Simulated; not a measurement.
# GaN (F-43m): H_i (bond centre, by N), q = 0, part 2 of 2

How does the lattice of GaN (F-43m) respond to H_i (bond centre, by N) at charge 0, and which states lie at the filling edge? The model is a cell of 54 host atoms with 1 H put in.

Plane-wave PAW DFT, r2SCAN; relaxation and single points of a defect supercell.

So far: The structure; Relaxing the atoms, r2SCAN.

### 3. Levels and charges at this geometry

Level of this step: plane-wave PAW DFT, r2SCAN; single point of a neutral defect supercell on the structure relaxed with r2SCAN; PAW set soft_1.

This run also reports how far each state near the gap is spread, and the spin density at the nuclei.

q0_M1.point/input.yaml

```yaml
crystal:
  checkpoint: "../q0_M1.relax.run"
  host: checkpoint
basis:
  ecutwfc: 500
  xc_grid: 2
hamiltonian:
  xc: r2scan
  pseudopotentials: { kind: paw, paw: { folder: soft_1 } }
kpoints:
  mp_grid: { grid: [2, 2, 2], shift: [0.5, 0.5, 0.5] }
magnetization:
  spin_polarized: true
  initial_magnetization: 1
  spin_locking: { lock_magnetization: hard }
scf:
  occupations: { method: fixed }
  max_iter: 60
output:
  forces: true
  eigenvalues: true
  charged_corrections:
    epsilon: 6.0
    static_epsilon: 10.56
    defect_position: [0.375, 0.541667, 0.375]
  eigenstates: { localisation: true }
  populations: true
  efg: {}
checkpoint:
  read: "../q0_M1.relax.run"
  write: "../q0_M1.point.run"
  compress: false
  write_wavefunctions: false
  write_every: 100000
```

Launch:

```sh
$ dft run input.yaml --threads 4 --pin off --max-ram 15073MiB --backend cpu --events-out ev --progress --plain --runs-dir out
```

Numbers of over 12 decimals in the logs are rounded to 6 here.

What it wrote:

```text
[...]
crystal.checkpoint: the structure is that of <dir>, a `relax` run, at its step 7: its result, under r2scan at a charge of 0 e; 55 atoms read, 0 with a starting moment; crystal.structure_sha256 for this input is
[...]
Crystal: 55 atoms, lattice volume = 614.353 Å³
Basis set: ecut = 500 eV, 15593 PW (Γ), exchange–correlation on 144×144×144 points (8 copies of the dense FFT grid, shifted against one another)
Bands: 299, of which v1, the nominal top of the filled ones, is band 244 counted from 1 (243 counted from 0)
Symmetry: 1 space group operations
[...]
k-points: 4 of 8 (time reversal used)
[...]
Stability of the state it starts from, as read at its close in the collinear treatment: not read, because the mixer in use, unlike msr1, does not test its closes by its own steps (another_mixer); its run was given moments
Starting moments: Σ|m| = 1 μB on 55 of 55 sites; this step starts from the density that it was given
[...]
SCF iter   1: F=—  HF=-112774.905737 eV  |F-HF|=—  |Δ(HF+E_count)|=         —  Δρ=7.51e-7 (↑7.51e-7 ↓7.27e-7)  dr2=8.96e-9  dr2_τ=4.82e-11  dr2_m=5.87e-12  M=1.000 μB ∫|m|=1.102 μB  β_m=1.20  ethr=8.43e-12  ⟨swp⟩=3.2  Hψ=5884  notcnv=0
[...]
SCF iter   2: F=-112774.905737 eV  HF=-112774.905737 eV  |F-HF|=1.02e-8  |Δ(HF+E_count)|=   1.07e-8  Δρ=5.95e-7 (↑5.95e-7 ↓5.93e-7)  dr2=5.73e-9  dr2_τ=2.85e-11  dr2_m=2.05e-12  M=1.000 μB ∫|m|=1.102 μB  ethr=1.84e-12  ⟨swp⟩=3.0  Hψ=4630  notcnv=0
SCF 1 converged in 2 iterations: F = -112774.905737 eV  dr2 = 5.73e-9
[...]
this state was not tested for a lower state beside it, because the mixer in use, unlike msr1, does not test its closes by its own steps (another_mixer; see scf.mixing.algorithm and scf.lower_state_search)
SCF converged after 2 iterations
Magnetization: 1.0000 μB (244.0000 up, 243.0000 down)
Absolute magnetization: 1.0999 μB (∫|ρ↑−ρ↓|, with the PAW one-centre terms)
[...]
Per-site moments (μB) at R_I (Å): [(0.000222454, 0.803015), (0.00255385, 0.802412), (0.00308965, 0.784124), [... 52 left out ...]
Free energy (F): -112774.905737 eV
[...]
Internal energy: -112774.905737 eV  (E = F + TS)
E sigma→0 (E₀):  -112774.905737 eV
Fermi energy:    12.364299 (↑ 12.480344, ↓ 9.380205) eV
[...]
--- Forces (eV/Å), atoms counted from 1 ---
  atom   1  Ga    -0.00081958    -0.00118601    -0.00092540
  atom   2  N     -0.00121826     0.00375623    -0.00128132
  [... 13 atoms left out ...]
  atom  16  N      0.00019887    -0.00240887     0.00829796
  [... 9 atoms left out ...]
  atom  26  N      0.00065745     0.00143291    -0.00083702
  atom  27  Ga    -0.00481415    -0.00777009    -0.00216773
  atom  28  N     -0.00372748     0.01713406    -0.01101789
  atom  29  Ga     0.00809255     0.00391717    -0.00553020
  [... 2 atoms left out ...]
  atom  32  N      0.01019993    -0.00261804     0.00097416
  atom  33  Ga    -0.00289188    -0.00420088    -0.00000447
  atom  34  N      0.00145424    -0.00689275     0.00203111
  [... 10 atoms left out ...]
  atom  45  Ga    -0.00601310     0.00261862     0.00951484
  [... 9 atoms left out ...]
  atom  55  H      0.00621711    -0.00528977     0.00839265
  max |Σ_I F_I| component: 1.16e-3 eV/Å
--- PAW observables at the nuclei: V_zz in 10²¹ V/m², potentials from the cell's mean, atoms counted from 1 ---
  [... 30 lines on atoms farther from the defect left out ...]
  atom  16  N  V_zz =    +1.268561   η = 0.9420   by run symmetry: allowed
            electrostatic potential = -518.007973 V   contact ρ = 1412.760760 e/Å³   contact ρ_s (e/Å³): all electrons +0.830377, valence +0.876880
  [... 18 lines on atoms farther from the defect left out ...]
  atom  26  N  V_zz =    +0.235724   η = 0.5721   by run symmetry: allowed
[...]
atom  27  Ga V_zz =    -3.256133   η = 0.6092   by run symmetry: allowed
[...]
atom  28  N  V_zz =    +1.136159   η = 0.0144   by run symmetry: allowed
[...]
atom  29  Ga V_zz =    -3.235378   η = 0.6025   by run symmetry: allowed
[...]
atom  32  N  V_zz =    +1.268013   η = 0.9401   by run symmetry: allowed
[...]
atom  33  Ga V_zz =    +7.283467   η = 0.0136   by run symmetry: allowed
[...]
atom  34  N  V_zz =    +1.263140   η = 0.8995   by run symmetry: allowed
[...]
atom  45  Ga V_zz =    -3.233184   η = 0.5996   by run symmetry: allowed
[...]
atom  55  H  V_zz =    +3.279189   η = 0.0002   by run symmetry: allowed
[...]
--- Band table (eV; the first three rows and the last of 8) ---
[...]
[... further k-points left out ...]
--- Löwdin populations: 55 sites ---
  site symbol       q [e]    m [muB]
     0     Ga     12.1650     0.0021
     1      N      5.8070     0.0026
  [... 13 atoms left out ...]
    15      N      5.8015     0.0643
  [... 9 atoms left out ...]
    25      N      5.8054     0.0045
    26     Ga     12.1524     0.0047
    27      N      5.7719     0.2002
    28     Ga     12.1534     0.0055
  [... 2 atoms left out ...]
    31      N      5.8015     0.0641
    32     Ga     12.3857     0.3498
    33      N      5.8017     0.0650
  [... 10 atoms left out ...]
    44     Ga     12.1534     0.0054
  [... 9 atoms left out ...]
    54      H      0.8100     0.0202
  spilling = 0.001681 (of n_electrons = 487.000000)
```

The job ended after 1.9 min (4 threads of Arm Neoverse V2, shared host; peak memory 4.8 GiB).

From eigenstates.tsv, first k-point; energies on the run's zero. The participation number counts the atoms that a state is spread over, of 55; bands count from 0.

| spin | band | energy (eV) | occupation | participation | largest share on | share |
| --- | --- | --- | --- | --- | --- | --- |
| down | 237 | 8.672 | 1.00 | 34.1 | N22 | 0.05 |
| down | 238 | 8.720 | 1.00 | 31.5 | N24 | 0.06 |
| down | 239 | 8.922 | 1.00 | 36.7 | N40 | 0.04 |
| down | 240 | 8.928 | 1.00 | 35.1 | N22 | 0.05 |
| down | 241 | 9.360 | 1.00 | 34.6 | N48 | 0.04 |
| down | 242 | 9.380 | 1.00 | 35.7 | N34 | 0.04 |
| down | 243 | 12.248 | 0.00 | 53.5 | N34 | 0.03 |
| down | 244 | 13.474 | 0.00 | 11.5 | H55 | 0.18 |
| down | 245 | 13.927 | 0.00 | 45.6 | Ga33 | 0.06 |
| down | 246 | 14.062 | 0.00 | 50.3 | Ga33 | 0.03 |
| down | 247 | 14.148 | 0.00 | 49.8 | Ga7 | 0.03 |
| up | 238 | 8.690 | 1.00 | 31.5 | N24 | 0.06 |
| up | 239 | 8.898 | 1.00 | 36.8 | N40 | 0.04 |
| up | 240 | 8.899 | 1.00 | 35.2 | N54 | 0.05 |
| up | 241 | 9.339 | 1.00 | 33.9 | N48 | 0.05 |
| up | 242 | 9.357 | 1.00 | 35.2 | N6 | 0.04 |
| up | 243 | 11.926 | 1.00 | 19.2 | H55 | 0.13 |
| up | 244 | 12.668 | 0.00 | 23.9 | Ga33 | 0.12 |
| up | 245 | 13.877 | 0.00 | 42.7 | Ga33 | 0.07 |
| up | 246 | 14.014 | 0.00 | 50.0 | Ga33 | 0.04 |
| up | 247 | 14.108 | 0.00 | 50.1 | Ga7 | 0.03 |
| up | 248 | 14.213 | 0.00 | 49.4 | Ga5 | 0.03 |

Löwdin populations of the atoms near the centre, and their excess over far atoms of the same element, which can also hold differences between inequivalent host sites (the log counts sites from 0):

| atom | distance from the centre (Å) | electrons | excess |
| --- | --- | --- | --- |
| H55 | 0.40 | 0.810 | - |
| Ga33 | 1.32 | 12.386 | 0.219 |
| N28 | 1.44 | 5.772 | -0.036 |
| Ga27 | 2.53 | 12.152 | -0.014 |
| N32 | 2.54 | 5.801 | -0.006 |
| N16 | 2.54 | 5.802 | -0.006 |
| Ga45 | 2.54 | 12.153 | -0.013 |
| Ga29 | 2.54 | 12.153 | -0.013 |

The largest moments in the atoms' spheres: N28 0.07, N34 0.06, N16 0.06, N32 0.06, Ga33 0.04, N40 0.02 μB.

Contact couplings A = (2/3) μ0 ge μB gN μN ρs / (2S h), for each element's most abundant magnetic isotope:

| atom | isotope | distance from the centre (Å) | contact spin density (e/Å³) | A (MHz) |
| --- | --- | --- | --- | --- |
| Ga33 | 69Ga | 1.32 | 10.6 | 1685.2 |
| Ga21 | 69Ga | 4.08 | 0.549 | 87.5 |
| N28 | 14N | 1.44 | 1.67 | 80.1 |
| Ga3 | 69Ga | 4.07 | 0.498 | 79.4 |
| Ga19 | 69Ga | 4.07 | 0.497 | 79.3 |
| H55 | 1H | 0.40 | -0.0624 | -41.3 |
| N34 | 14N | 2.56 | 0.859 | 41.1 |
| N16 | 14N | 2.54 | 0.830 | 39.8 |
| N32 | 14N | 2.54 | 0.829 | 39.7 |
| Ga25 | 69Ga | 5.10 | 0.183 | 29.2 |

From the caveats of place-levels on the r2SCAN run of this state at a 2×2×2 shifted mesh, each cut to its opening words:

- charge 0 (1 μB): a band-filling correction moves a carrier to the host's band edge, which changes its energy by -0.404 eV
- charge 0 (1 μB): its displacements don't fall off away from the defect: farther atoms stand 0.018 Å off the host's places
- charge 0 (1 μB): flagged: stability check not made

### 4. What came out

```
charge                                                                 : 0
total moment                                                           : 1.00 μB, locked in the input
energy gained in the first finished relaxation of this state as set up : 8.53 eV, from the start as set up
largest displacement from the places given at the start                : 0.48 Å
neighbours of H55                                                      : N 1.04, Ga 1.72, Ga 2.29, Ga 2.30, Ga 2.30, N 2.83, N 2.83, N 2.83 Å
states at the filling edge                                             : highest filled above lowest empty
```

What this shows: At charge 0 the cell relaxes by 8.53 eV from its start (a figure that depends in part on that start) in its first finished relaxation; after the last one (r2SCAN) atoms stand up to 0.48 Å from the places given at the start. place-levels (r2SCAN) holds charge 0 at 1 μB, and puts (+1/0) at 2.67 eV (with band filling) (no change of the lowest state) and (0/−1) at 2.17 eV (with band filling) (no change of the lowest state) above the valence top, with a gap of 2.17 eV. The energy fell by 8.526 eV from the randomly displaced start; against the sites as typed, N28 ends farthest off, by 0.48 Å, once the mean shift is taken out. Under r2SCAN at a 2×2×2 shifted mesh, the highest filled level lies above the lowest empty one, over k-points or spin channels, which fixed occupations don't describe. Under r2SCAN at a 2×2×2 shifted mesh, the place-levels run that reads this state adds a band-filling term of -0.40 eV, which it does where it finds carriers beyond a band edge of the host. Under r2SCAN the spin or a carrier reads as spread out; as far as it is, those hyperfine couplings shrink as the cell grows and aren't those of a centre alone. Keep in mind: r2SCAN makes the gap too small and tends to spread out bound carriers.

[Logs are printed without paths, hosts, clocks, repeated set-up lines and the standing remarks that a program may print on its own settings, such as how far it seeks lower states.]

[Hosts, paths, dates, database ids (printed as entryN), source tags and the programs' standing remarks are cut or masked in the printed files.]

[A defect's name tells the site on which it was built; relaxed atoms can leave that site.]

[For some hosts the program warned that the k-mesh of the response run may be too coarse for force constants and the static dielectric constant; such warnings are not shown here.]
